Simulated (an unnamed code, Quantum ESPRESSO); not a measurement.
# Monolayer InSe: surface electronic structure, part 2 of 3

Wanted: the bands by layer, the work function or ionisation potential, and valence spectra of monolayer InSe. Spin–orbit coupling is left out of the bands unless a step names it.

From the literature, measured:
- Band energy, splitting at Gamma between upper valence band v and v1 (±3/2): 300 meV (micro-ARPES; exfoliated monolayer under graphene; 100 K; Graphene-covered monolayer; large uncertainty). “Indirect to direct gap crossover in two-dimensional InSe revealed by ARPES”, 2019, arxiv:1901.06943.

The unnamed code and Quantum ESPRESSO 7.5; DFT, LDA, plane-wave PAW, default files, scalar-relativistic (the session's first sound run).

So far, gap on the k-mesh (eV): step 3 (relaxing the atoms) 1.20.

## Step 4: Layer-resolved bands, DOS and potential (continued)

The DOS has structure finer than the step of the table below, so its rows give means over 0.5 eV, whole bins alone (the curve runs from -16.2 to 5.65 eV). Peaks (eV: height): total -13.85: 32.2, -11.65: 6.30, -1.65: 7.72, 5.05: 8.91; Se 4p -2.85: 2.61, -2.35: 3.44, -1.65: 6.33, -0.95: 2.65; In 5p -2.85: 1.70, 3.15: 1.57, 4.15: 3.34, 5.05: 4.83; Se 4s -14.25: 1.45, -11.95: 2.41, -11.65: 4.33; In 5s -5.85: 2.13, -5.55: 1.72, -4.95: 1.09, 2.95: 2.08.

DOS against E, zero at the valence-band maximum; means over each step; values in states/eV/cell:

```tsv
E (eV)	total	Se 4p	In 5p	Se 4s	In 5s	In 4d
-15.0	0	0	0	0	0	0
-14.5	3.78	0.0158	0.0487	0.372	0.00783	3.33
-14.0	24.3	0.111	0.115	0.607	0.0374	23.5
-13.5	11.9	0.0336	0.0219	0.0405	0.0202	11.7
-13.0	0.145	0.00103	0.00572	0.0878	0.0251	0.0256
-12.5	1.48	0.0149	0.177	0.938	0.164	0.178
-12.0	2.97	0.0257	0.401	1.94	0.157	0.450
-11.5	3.41	0.00935	0.427	2.35	0.0561	0.569
-11.0	0.0116	0	0.00129	0.00819	8.9e-6	0.00211
-10.5	0	0	0	0	0	0
-10.0	0	0	0	0	0	0
-9.5	0	0	0	0	0	0
-9.0	0	0	0	0	0	0
-8.5	0	0	0	0	0	0
-8.0	0	0	0	0	0	0
-7.5	0	0	0	0	0	0
-7.0	0	0	0	0	0	0
-6.5	0.00121	4.4e-4	6.2e-5	8.0e-6	6.9e-4	0
-6.0	1.61	0.550	0.0736	0.0328	0.940	0.00753
-5.5	2.41	0.599	0.377	0.198	1.21	0.0117
-5.0	1.78	0.887	0.236	0.0251	0.612	0.00578
-4.5	0.762	0.384	0.0833	0.0405	0.243	0.00472
-4.0	0.653	0.324	0.0497	0.0556	0.215	0.00443
-3.5	0.674	0.363	0.0968	0.0514	0.155	0.00411
-3.0	2.53	1.45	0.808	0.0716	0.173	0.0114
-2.5	3.07	2.02	0.914	0.0360	0.0571	0.0200
-2.0	3.83	2.89	0.772	0.0407	0.0777	0.0279
-1.5	5.03	4.14	0.722	0.0497	0.0572	0.0394
-1.0	3.08	2.10	0.764	0.0181	0.145	0.0233
-0.5	1.28	0.851	0.288	0.0105	0.103	0.00801
0.0	1.28	0.935	0.197	0.00354	0.106	0.00703
0.5	0.00349	0.00267	4.5e-4	0	2.7e-4	0
1.0	0.0743	0.0226	0.0166	0.0117	0.0224	7.3e-5
1.5	0.0369	0.0112	0.00829	0.00578	0.0111	3.7e-5
2.0	1.23	0.365	0.447	0.0914	0.267	0.00366
2.5	2.93	0.982	1.06	0.152	0.577	0.0110
3.0	3.52	1.13	0.946	0.119	1.19	0.00705
3.5	0.207	0.0550	0.0890	0.00653	0.0484	6.6e-4
4.0	2.86	0.466	1.81	0.165	0.148	0.00612
4.5	2.42	0.407	1.26	0.0829	0.185	0.00401
5.0	6.07	1.06	3.47	0.138	0.342	0.00941
```

Sums over each group's atoms; a table of it gives point samples, which can step over narrow peaks. Table of DOS of the group by E, zero at the valence-band maximum; 7 of 10 lines; values in states/eV:

```tsv
E (eV)	layer 1: Se 4p	other layers: Se 4p	layer 2: In 5p	layer 3: In 5p	layer 1: Se 4s	other layers: Se 4s	layer 2: In 5s
-15	0	0	0	0	0	0	0
-14	0.0593	0.0593	0.0550	0.0550	0.281	0.281	0.0195
-13	3.9e-4	3.9e-4	0.00121	0.00121	0.0364	0.0364	0.0113
-12	0.0142	0.0142	0.207	0.207	0.992	0.992	0.0860
-11	0	0	8.6e-5	8.6e-5	5.6e-4	5.6e-4	0
-10	0	0	0	0	0	0	0
-9	0	0	0	0	0	0	0
-8	0	0	0	0	0	0	0
-7	0	0	0	0	0	0	0
-6	0.286	0.286	0.0356	0.0356	0.0143	0.0143	0.485
-5	0.531	0.531	0.140	0.140	0.0143	0.0143	0.364
-4	0.193	0.193	0.0293	0.0293	0.0332	0.0332	0.128
-3	0.764	0.764	0.442	0.442	0.0320	0.0320	0.0748
-2	1.31	1.31	0.352	0.352	0.0193	0.0193	0.0406
-1	1.16	1.16	0.417	0.417	0.00992	0.00992	0.0792
0	0.523	0.523	0.105	0.105	0.00168	0.00168	0.0586
1	0.0101	0.0101	0.00740	0.00740	0.00520	0.00520	0.00999
2	0.156	0.156	0.200	0.200	0.0387	0.0387	0.109
3	0.613	0.613	0.495	0.495	0.0661	0.0661	0.682
4	0.264	0.264	1.03	1.03	0.0959	0.0959	0.0892
5	0.611	0.611	1.99	1.99	0.0778	0.0778	0.202
```

Simulated valence spectra by photon energy, shown to 13 eV, since a deeper line would dwarf them at some energies; the 100 % can be that line's tail at the edge; this run's widths, added to any smearing of the DOS itself: Gaussian 0.35 eV, Lorentzian 0.2 eV. The intensity by binding energy, zero at the valence-band maximum; values in % of the maximum within 13 eV:

```tsv
binding energy (eV)	21.2 eV	60 eV	1486.7 eV	8047.8 eV
-1.0	1.25	0.379	1.09	0.691
-0.5	3.40	0.609	2.59	1.73
0.0	20.7	2.32	14.7	10.3
0.5	26.3	3.07	19.1	13.5
1.0	50.0	5.65	35.1	23.5
1.5	86.8	9.06	58.4	36.5
2.0	71.1	7.65	48.7	31.4
2.5	48.7	5.45	34.6	23.5
3.0	34.5	4.14	26.7	20.7
3.5	11.9	2.07	11.0	9.99
4.0	9.49	2.01	10.1	10.3
4.5	12.2	2.41	12.8	13.2
5.0	18.9	3.30	19.9	21.5
5.5	15.9	4.51	25.9	34.9
6.0	11.9	3.37	17.8	23.2
6.5	1.60	1.34	2.91	2.95
7.0	0.656	1.31	1.73	1.26
7.5	0.417	1.47	1.59	0.930
8.0	0.303	1.71	1.67	0.854
8.5	0.235	2.04	1.88	0.895
9.0	0.190	2.50	2.24	1.03
9.5	0.158	3.16	2.81	1.31
10.0	0.134	4.18	3.77	1.87
10.5	0.116	5.98	5.68	3.21
11.0	-	11.7	13.3	10.2
11.5	-	55.0	80.8	80.0
12.0	-	58.1	82.6	79.9
12.5	-	50.0	57.7	45.4
```

Maxima picked by a test of local sharpness, so broad peaks and shoulders can be missing; peaks within 0.45 eV of a curve's cut are left out. Valence peaks, by row:

```tsv
photon energy (eV)	binding energy (eV)	height (% of the maximum within 13 eV)	main shell	its share (%)
21.2	5.73	17.95	Se 4p	93.97
21.2	4.93	19.72	Se 4p	95.05
21.2	1.68	100	Se 4p	96.65
60	13.88	1747	In 4d	99.93
60	11.68	67.3	In 4d	89.08
60	5.68	4.946	In 4d	37.15
60	1.68	10.46	Se 4p	57.02
1487	13.88	1293	In 4d	99.27
1487	11.68	100	Se 4s	52.5
1487	5.68	28.69	In 5s	44.81
1487	4.93	20.25	Se 4p	56.07
1487	1.68	67.27	Se 4p	86.99
8048	13.88	313.8	In 4d	95.59
8048	11.68	100	Se 4s	85.2
8048	5.68	38.71	In 5s	67.68
8048	4.98	21.75	In 5s	56.73
8048	2.78	23.15	Se 4p	58.81
8048	1.68	42.04	Se 4p	79.67
```

From the valence-band maximum. Planar mean, electrostatic potential against z:

```tsv
z (Å)	planar mean, electrostatic potential (eV)
0.0	6.03
0.5	6.03
1.0	6.03
1.5	6.03
2.0	6.03
2.5	6.03
3.0	6.03
3.5	6.03
4.0	6.03
4.5	6.02
5.0	6.00
5.5	5.90
6.0	5.47
6.5	3.50
7.0	-0.535
7.5	-2.55
8.0	-6.13
8.5	-6.67
9.0	-4.65
9.5	0.804
10.0	3.11
10.5	0.906
11.0	-4.56
11.5	-6.65
12.0	-6.19
12.5	-2.60
13.0	-0.586
13.5	3.42
14.0	5.45
14.5	5.90
15.0	6.00
15.5	6.02
16.0	6.03
16.5	6.03
17.0	6.03
17.5	6.03
18.0	6.03
18.5	6.03
19.0	6.03
19.5	6.03
```

Shapes are the site's partial DOS without matrix elements, which overweights lines from ligand s bands. The intensity by emission energy less the core level's binding energy, zero at the valence-band maximum; read off at these points; values in % of the unpolarised maximum:

```tsv
emission energy less the core level's binding energy (eV)	Se K-beta valence	Se K-beta valence, E along x	Se K-beta valence, E along y	Se K-beta valence, E along z	Se L3-N1
-16.0	1.50	1.51	1.51	1.50	3.94
-15.0	2.15	2.16	2.16	2.14	11.3
-14.0	3.01	3.10	3.10	2.83	28.8
-13.0	3.02	3.16	3.16	2.72	35.2
-12.0	3.10	3.28	3.28	2.74	94.8
-11.0	3.38	3.56	3.56	3.01	41.1
-10.0	4.09	4.33	4.33	3.62	10.1
-9.0	5.49	5.90	5.90	4.68	4.51
-8.0	8.16	8.99	8.99	6.49	2.76
-7.0	13.8	15.8	15.8	9.90	2.41
-6.0	25.1	29.4	29.4	16.5	4.98
-5.0	35.7	41.2	41.2	24.7	5.27
-4.0	45.8	48.7	48.7	40.1	4.29
-3.0	71.0	69.7	69.7	73.6	4.45
-2.0	98.1	90.7	90.7	113	3.42
-1.9	99.2	91.2	91.2	115	3.39
-1.8	99.8	91.2	91.2	117	3.35
-1.7	99.9	90.8	90.8	118	3.27
-1.0	86.0	75.6	75.6	107	2.13
0.0	51.1	40.5	40.5	72.3	0.991
1.0	25.6	20.0	20.0	36.7	0.504
```

Sums over each group's atoms; left-over states aren't shared out by site. Site centres, by row:

```tsv
group	element	shell	occupied states	centre of occupied part (eV)	centre up to the window's top (eV)
layer 1	Se	4s	1.743	-11.51	-9.995
layer 1	Se	4p	4.428	-2.367	-1.145
layer 2	In	5s	1.141	-5.413	-2.125
layer 2	In	5p	1.645	-4.166	0.7573
layer 2	In	4d	9.984	-13.78	-13.76
layer 3	In	5s	1.141	-5.413	-2.125
layer 3	In	5p	1.645	-4.166	0.7573
layer 3	In	4d	9.984	-13.78	-13.76
other layers	Se	4s	1.743	-11.51	-9.995
other layers	Se	4p	4.428	-2.367	-1.145
```

Table of broadened DOS, unweighted empty DOS by E, zero at the valence-band maximum; read off at these points:

```tsv
E (eV)	broadened DOS, unweighted empty DOS (states/eV/cell)
-0.95	0
-0.75	0
-0.65	0
-0.45	0
-0.35	0
-0.15	0
0.05	0
0.15	0
0.35	9.2e-5
0.55	0.00160
0.65	0.00506
0.85	0.0285
0.95	0.0510
1.15	0.0931
1.35	0.0824
1.45	0.0661
1.65	0.119
1.85	0.539
1.95	0.968
2.15	2.04
2.25	2.47
2.45	2.87
2.65	3.13
2.75	3.31
2.85	3.42
2.95	3.36
3.15	2.51
3.25	1.84
3.45	0.711
3.55	0.487
3.75	0.922
3.95	2.22
4.05	2.80
4.25	3.06
4.45	2.81
4.55	2.93
4.75	3.97
4.85	4.69
5.05	5.30
```

The spectra weight each projected shell by its atomic cross section (Dirac–Hartree–Slater) and angular factor, for unpolarised light with the analyser at 54.7° from the beam. Broadening, on top of any smearing of the DOS itself: a Gaussian of 0.35 eV and a Lorentzian of 0.2 eV plus 0 times the binding energy (full widths), Fermi edge at 300 K. Each atom is damped by exp[−depth/(λ cos θ)], θ = 0° from the normal, λ from the universal curve. Curves are cut 10 eV under the photon energy, above any shell that the free atom's threshold puts out of reach, or at the lower edge of the window: 10.6 eV at 21.2 eV, 16.2 eV at 60 eV, 16.2 eV at 1486.7 eV and 16.2 eV at 8047.8 eV. Dipole terms alone, which is rough above 3 keV; no background, satellites or final-state effects.

How the area divides among the shells (%):

```tsv
shell	21.2 eV	60 eV	1486.7 eV	8047.8 eV
Se 4s	0.0	0.6	5.1	22.5
Se 4p	94.8	0.7	8.3	12.9
In 5s	0.1	0.2	1.5	8.5
In 5p	5.1	0.1	1.1	3.2
In 4d	0.0	98.4	83.9	53.0
```

Regions along c: top from 11.1 to 16.6 Å, middle from 8.5 to 11.1 Å. The top region's edge passes close to a layer, so the weights are only a guide.

States with weight above 0.08 nearest the zero at K of the zone, within the window kept, -6.0 to 5.0 eV (levels that the program groups as degenerate share a row):

```tsv
E (eV)	weight, total	weight, top	weight, middle
-5.85	1.00	0.36	0.34
-4.97	1.00	0.47	0.11
-3.43	1.00	0.44	0.17
-3.06	1.00	0.47	0.10
-1.91	1.00	0.41	0.25
-1.38	1.00	0.46	0.13
-1.25	1.00	0.26	0.51
2.51	1.00	0.25	0.56
3.19	1.00	0.38	0.31
4.06	1.00	0.23	0.56
```

States with weight above 0.08 nearest the zero at Γ of the zone, within the window kept, -6.0 to 5.0 eV (levels that the program groups as degenerate share a row):

```tsv
E (eV)	weight, total	weight, top	weight, middle
-5.56	1.00	0.23	0.61
-3.03	1.00	0.42	0.22
-0.79	2.00	0.96	0.13
-0.69	2.00	0.98	0.09
-0.10	1.00	0.40	0.22
1.21	1.00	0.46	0.12
2.39	1.00	0.43	0.16
4.64	2.00	0.66	0.84
```

States with weight above 0.08 nearest the zero at M of the zone, within the window kept, -6.0 to 5.0 eV (levels that the program groups as degenerate share a row):

```tsv
E (eV)	weight, total	weight, top	weight, middle
-5.12	1.00	0.47	0.11
-2.70	1.00	0.34	0.37
-1.88	1.00	0.46	0.11
-1.66	1.00	0.48	0.07
-1.63	1.00	0.46	0.15
-1.06	1.00	0.31	0.42
2.09	1.00	0.34	0.38
2.17	1.00	0.43	0.20
4.13	1.00	0.40	0.29
4.42	1.00	0.36	0.30
```

The largest force component on a free atom is 0.081 eV/Å. The relaxation held a dispersion term that this run leaves out, so the two needn't agree; the term doesn't enter the levels.

## Step 5: Quantum ESPRESSO: self-consistent run

This step: DFT, LDA, plane waves, ultrasoft GBRV pseudopotentials, scalar-relativistic (Quantum ESPRESSO 7.5).

The main run's cell is run in Quantum ESPRESSO, with other potentials, to see which digits hang on the program.

The input, scf.in:

```
&control
  calculation = 'scf'
  prefix = 'pes'
  outdir = './tmp'
  pseudo_dir = './pp'
  tprnfor = .true.
/
&system
  ibrav = 0
  nat = 4
  ntyp = 2
  ecutwfc = 40.0
  ecutrho = 200.0
  occupations = 'smearing'
  nbnd = 27
  smearing = 'fd'
  degauss = 0.00147
/
&electrons
  conv_thr = 4e-09
  mixing_beta = 0.3
  electron_maxstep = 120
  mixing_mode = 'local-TF'
/
ATOMIC_SPECIES
Se 78.9710 se_lda_v1.uspp.F.UPF
In 114.8180 in_lda_v1.4.uspp.F.UPF
CELL_PARAMETERS angstrom
 4.050000000 0.000000000 0.000000000
 -2.025000000 3.507402885 0.000000000
 0.000000000 0.000000000 20.011280000
ATOMIC_POSITIONS crystal
Se 0.666666667 0.333333333 0.628247121
In 0.333333333 0.666666667 0.567910212
In 0.333333333 0.666666667 0.432089788
Se 0.666666667 0.333333333 0.371752879
K_POINTS automatic
6 6 1 0 0 0
```

Run with:

```bash
$ OMP_NUM_THREADS=1 mpirun -n 8 pw.x -nk 4 -in scf.in > scf.out
```

This step gave:

```yaml
free_energy: -4799.0631 eV
fermi_energy: -0.7111 eV
gap_on_the_k_mesh: 1.187 eV
```

## Step 6: Quantum ESPRESSO: planar potential

pp.x writes the bare plus Hartree potential and average.x takes its planar mean, whose flat part in the vacuum is the vacuum level.

The input, pp.in:

```
&inputpp
  prefix = 'pes'
  outdir = './tmp'
  filplot = 'v.dat'
  plot_num = 11
/
```

The input, average.in:

```
1
v.dat
1.0
400
3
3.779
```

Run with:

```bash
$ OMP_NUM_THREADS=1 pp.x -in pp.in > pp.out
$ OMP_NUM_THREADS=1 average.x < average.in > average.out
```

Numbers from this step:

| Property | Result |
| --- | --- |
| ionisation potential, upper face | 6.032 eV |
| upper vacuum level less the lowest empty level (Kohn–Sham affinity) | 4.846 eV |
| ionisation potential, lower face | 6.032 eV |

From the valence-band maximum. Table of planar mean, electrostatic potential by z:

```tsv
z (Å)	planar mean, electrostatic potential (eV)
0.0	6.03
0.5	6.03
1.0	6.03
1.5	6.03
2.0	6.03
2.5	6.03
3.0	6.03
3.5	6.03
4.0	6.03
4.5	6.03
5.0	6.00
5.5	5.91
6.0	5.48
6.5	3.64
7.0	-3.59
7.5	-10.2
8.0	-8.16
8.5	-9.14
9.0	-6.46
9.5	0.462
10.0	3.16
10.5	0.594
11.0	-6.32
11.5	-9.16
12.0	-8.13
12.5	-10.2
13.0	-3.82
13.5	3.56
14.0	5.46
14.5	5.90
15.0	6.00
15.5	6.03
16.0	6.03
16.5	6.03
17.0	6.03
17.5	6.03
18.0	6.03
18.5	6.03
19.0	6.03
19.5	6.03
```

## Step 7: Projected DOS and spectra

projwfc.x splits the states by atom and shell, which the spectra need, since each shell has its own cross section.

The input, projwfc.in:

```
&projwfc
  prefix = 'pes'
  outdir = './tmp'
  filpdos = 'pes'
  ngauss = 0
  degauss = 0.00882
  DeltaE = 0.05
  Emin = -30.71
  Emax = 11.29
/
```

Run with:

```bash
$ OMP_NUM_THREADS=1 mpirun -n 8 projwfc.x -in projwfc.in > projwfc.out
```

Numbers from this step:

- gap from the DOS mesh: 1.187 eV
- share of occupied states in no projected shell: 0.002 of the occupied states in the window

## Step 8: Quantum ESPRESSO: bands

The bands are solved at chosen points on the fixed potential, and their plane-wave coefficients give each state's share by layer.

The input, bands.in:

```
&control
  calculation = 'bands'
  prefix = 'pes'
  outdir = './tmp'
  pseudo_dir = './pp'
  verbosity = 'high'
/
&system
  ibrav = 0
  nat = 4
  ntyp = 2
  ecutwfc = 40.0
  ecutrho = 200.0
  occupations = 'smearing'
  nbnd = 27
  smearing = 'fd'
  degauss = 0.00147
/
&electrons
  conv_thr = 4e-09
  mixing_beta = 0.3
  electron_maxstep = 120
  mixing_mode = 'local-TF'
  diago_full_acc = .true.
/
ATOMIC_SPECIES
Se 78.9710 se_lda_v1.uspp.F.UPF
In 114.8180 in_lda_v1.4.uspp.F.UPF
CELL_PARAMETERS angstrom
 4.050000000 0.000000000 0.000000000
 -2.025000000 3.507402885 0.000000000
 0.000000000 0.000000000 20.011280000
ATOMIC_POSITIONS crystal
Se 0.666666667 0.333333333 0.628247121
In 0.333333333 0.666666667 0.567910212
In 0.333333333 0.666666667 0.432089788
Se 0.666666667 0.333333333 0.371752879
K_POINTS crystal
48
 0.33333333 0.33333333 0.00000000 1
 0.31666667 0.31666667 0.00000000 1
 0.30000000 0.30000000 0.00000000 1
 0.28333333 0.28333333 0.00000000 1
 0.26666667 0.26666667 0.00000000 1
 0.25000000 0.25000000 0.00000000 1
 ! [... 40 more points ...]
 0.36666667 0.26666667 0.00000000 1
 0.35000000 0.30000000 0.00000000 1
```

Run with:

```bash
$ OMP_NUM_THREADS=1 mpirun -n 8 pw.x -nk 8 -in bands.in > bands.out
```

A(k,E), total over k along the path and E. Zero: valence-band maximum.

Ten even steps from '0' (0.0 eV⁻¹) to '9' (5.9 eV⁻¹), each cell a mean:
```
000000111224543214554322353000
222222220120002221001233322222
000000124200000000000000000000
223444430120001221000000002322
221000012102221023443322343222
000000000120001200001233200000
000000000002221000000000000000
000000000000000000000000000000
000000001111011110000000000000
000012221112321112221000000000
012210001469996531001222222100
443211245441004434544333333444
221025633200000232234455542222
002564221000000012100112223200
334210000222222210122211112333
210000022000000012000000000012
000001200000000000210000000000
111221000000000000012100000011
111000111110001111100122222222
222222111111111111122222222222
000000000000000000000000000000
000000000000000000000000000000
```
Columns: k along the path (Å⁻¹) from 0 to 2.45; rows upwards: E (eV) from -7.08 to 4.85.

Peaks of A(k,E) at the labelled points: for each region the eleven nearest the zero at most, each over 6 % of that point's highest, and the highest may be left out; weight and spread sum the levels within three half widths or 0.3 eV, so near peaks share levels. Peaks of the spectral function, the first 40 of 77 rows:

```tsv
point	weight on	E (eV)	A (1/eV)	weight near the peak	rms spread of levels (eV)
K	total	-5.86	4.011	1	0
K	total	-4.98	4.029	1	0
K	total	-3.44	4.187	1	0
K	total	-3.06	4.192	1	0
K	total	-1.92	4.156	1	0
K	total	-1.36	5.385	2	0.06
K	total	-1.28	5.358	2	0.06
K	total	2.52	4.06	1	0
K	total	3.18	4.08	1	0
K	total	4.06	4.008	1	0
K	top	-5.86	1.423	0.354	0
K	top	-4.98	1.859	0.463	0
K	top	-3.44	1.804	0.43	0
K	top	-3.06	1.943	0.466	0
K	top	-1.92	1.667	0.402	0
K	top	-1.38	2.169	0.71	0.058
K	top	2.52	0.975	0.238	0
K	top	3.18	1.487	0.367	0
K	top	4.06	0.935	0.231	0
K	middle	-5.86	1.396	0.351	0
K	middle	-4.98	0.469	0.114	0
K	middle	-3.44	0.743	0.18	0
K	middle	-3.06	0.45	0.102	0
K	middle	-1.92	1.054	0.253	0
K	middle	-1.26	2.212	0.647	0.05
K	middle	2.52	2.278	0.566	0
K	middle	3.18	1.319	0.318	0
K	middle	4.06	2.222	0.559	0
Γ	total	-5.56	3.978	1	0
Γ	total	-3.04	3.978	1	0
Γ	total	-0.76	11.53	4	0.05
Γ	total	-0.72	11.55	4	0.05
Γ	total	-0.1	4.248	1	0
Γ	total	1.18	4.042	1	0
Γ	total	2.38	3.983	1	0
Γ	total	4.62	8.037	2	0
Γ	top	-5.56	0.952	0.239	0
Γ	top	-3.04	1.717	0.432	0
Γ	top	-0.72	5.623	1.945	0.05
Γ	top	-0.1	1.762	0.41	0
```

Levels are drawn here with a half width of 0.08 eV, so heights of A(k,E) don't compare between steps with other widths.

(Continued in part 3 of 3.)

[Logs are printed without paths, hosts, clocks, repeated set-up lines and the standing remarks that a program may print on its own settings, such as how far it seeks lower states.]

[Hosts, paths, dates, database ids (printed as entryN), source tags and the programs' standing remarks are cut or masked in the printed files.]

[Maps of the electrostatic potential energy from the unnamed code leave out the sawtooth potential of an applied field or a dipole correction, so their vacuum need not be flat; work functions include it.]
